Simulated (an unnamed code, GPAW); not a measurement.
# HfZrBr2 (model structure): what the settings do to the optical spectrum, part 2 of 2

Settings are changed, step by step, from a base run on HfZrBr2 (model structure). The structure is a model built here, which may or may not match a known phase. The cell is first relaxed with the unnamed code.

GPAW 26.7.0; DFT, RPBE, plane-wave PAW (GPAW data sets), scalar-relativistic, RPA, optical limit.

So far. Step 3 (Ground state): There are states at the Fermi level within the smearing, so the occupations stay smeared and the carriers get a Drude term. Step 6 (Broadening, 0.3 eV): The strongest peak, at 4.37 eV before, now lies at 7.15 eV (another peak of like height takes the lead).

## 8. Tetrahedron sum (continued)

The absorbance of the free sheet has structure finer than the step of the table below, so its rows give means over 0.5 eV, whole bins alone (the curve runs from 0.305 to 16.2 eV). Peaks (eV: height): base run 1.84: 12.7, 4.38: 15.7, 6.39: 13.6, 7.10: 13.9, 8.45: 13.3, 10.52: 13.1; tetrahedron sum 1.84: 12.3, 4.38: 16.4, 6.07: 13.4, 7.15: 13.7, 8.39: 13.5, 10.52: 13.2.

The runs together. Table of absorbance of the free sheet by photon energy; means over each step:

```
photon energy (eV)  base run (%)  tetrahedron sum (%)
               1.0          6.65                 6.97
               1.5          8.69                 8.69
               2.0          10.6                 10.5
               2.5          6.49                 6.59
               3.0          4.93                 5.04
               3.5          6.48                 6.56
               4.0          9.86                 10.0
               4.5          13.5                 14.1
               5.0          9.38                 9.47
               5.5          10.3                 10.4
               6.0          12.5                 12.7
               6.5          12.8                 12.8
               7.0          13.0                 12.8
               7.5          12.5                 12.5
               8.0          10.9                 10.8
               8.5          12.5                 12.7
               9.0          10.9                 11.1
               9.5          10.3                 10.3
              10.0          11.6                 11.6
              10.5          12.7                 12.6
              11.0          10.6                 10.5
              11.5          10.1                 10.2
              12.0          10.6                 10.7
              12.5          11.0                 11.1
              13.0          10.2                 10.4
              13.5          9.86                 9.86
              14.0          10.3                 10.3
              14.5          9.37                 9.32
              15.0          7.61                 7.58
              15.5          7.91                 7.89
```

The strongest peak stays at 4.37 eV.

## 9. Carrier damping, 0.01 eV

The Drude term's damping is changed.

Contents of df.py:

```python
from gpaw.response.df import DielectricFunction

df = DielectricFunction('full.gpw', frequencies={'type': 'nonlinear', 'domega0': 0.03, 'omega2': 8},
                        ecut=30,
                        eta=0.1,
                        nbands=62,
                        truncation='2D',
                        rate=0.01,
                        txt='df.txt')
for direction in ['x']:
    df.get_polarizability(xc='RPA', direction=direction, filename=f'df_{direction}.csv')
```

Started as:

```sh
OMP_NUM_THREADS=1 python df.py
```

Read-outs, printed or worked out from the files:

* strongest absorbance peak: 4.372 eV
* peak absorbance: 15.72 %

The absorbance of the free sheet has structure finer than the step of the table below, so its rows give means over 0.5 eV, whole bins alone (the curve runs from 0.305 to 16.2 eV). Peaks (eV: height): base run 1.84: 12.7, 4.38: 15.7, 6.39: 13.6, 7.10: 13.9, 8.45: 13.3, 10.52: 13.1; carrier damping, 0.01 eV 1.84: 12.6, 4.38: 15.7, 6.39: 13.6, 7.10: 13.9, 8.45: 13.3, 10.52: 13.1.

The runs together. Table of absorbance of the free sheet by photon energy; means over each step:

```
photon energy (eV)  base run (%)  carrier damping, 0.01 eV (%)
               1.0          6.65                          6.44
               1.5          8.69                          8.61
               2.0          10.6                          10.6
               2.5          6.49                          6.45
               3.0          4.93                          4.90
               3.5          6.48                          6.47
               4.0          9.86                          9.85
               4.5          13.5                          13.5
               5.0          9.38                          9.37
               5.5          10.3                          10.3
               6.0          12.5                          12.5
               6.5          12.8                          12.8
               7.0          13.0                          13.0
               7.5          12.5                          12.5
               8.0          10.9                          10.9
               8.5          12.5                          12.5
               9.0          10.9                          10.9
               9.5          10.3                          10.3
              10.0          11.6                          11.6
              10.5          12.7                          12.7
              11.0          10.6                          10.6
              11.5          10.1                          10.1
              12.0          10.6                          10.6
              12.5          11.0                          11.0
              13.0          10.2                          10.2
              13.5          9.86                          9.86
              14.0          10.3                          10.3
              14.5          9.37                          9.36
              15.0          7.61                          7.61
              15.5          7.91                          7.91
```

The strongest peak stays at 4.37 eV.

## 10. Result

Missteps, static runs and runs along another axis are left out of this table.

The series side by side:

```
no.                       run  strongest absorbance peak (eV)
  1  dielectric function, RPA                           4.372
  2        broadening, 0.3 eV                           7.152
  3           tetrahedron sum                           4.370
  4  carrier damping, 0.01 eV                           4.372
```

## 11. What came out

```json
{"strongest absorbance peak": "4.37 eV", "peak absorbance": "15.7 %"}
```

**Reading.** In the base run the highest peak of the absorbance, the carriers’ rise at the lowest energies apart, is 15.7 % of normally incident light, at 4.37 eV (E ∥ x, up to 16 eV). The carriers' damping of 0.05 eV is typed, not computed; it shapes the response at the lowest energies. The run has no spin polarisation; magnetic order or correlation, untested here, could change the spectrum. Spin-orbit coupling is left out although heavy atoms are present. The sum runs over mesh points, so small or evenly spaced maxima can still be ripples of the mesh. The curves end at 16 eV, about where the summed bands run out. GPAW gives the polarisability directly, with the Coulomb interaction cut off across the sheet. In this version of GPAW the matrix elements of the optical limit are incomplete, which can lower ε − 1 by up to a tenth where first-row anions or d states rule, and shift it by more in d metals. GPAW's carrier term has the form −ωp²/(ω + i·rate)², which damps like twice the rate and fails at low energy, so the curves leave the lowest energies out.

[Machine, clock and banner lines and Python warnings are left out of the logs.]

[Logs are printed without paths, hosts, clocks, repeated set-up lines and the standing remarks that a program may print on its own settings, such as how far it seeks lower states.]

[Hosts, paths, dates, database ids (printed as entryN), source tags and the programs' standing remarks are cut or masked in the printed files.]
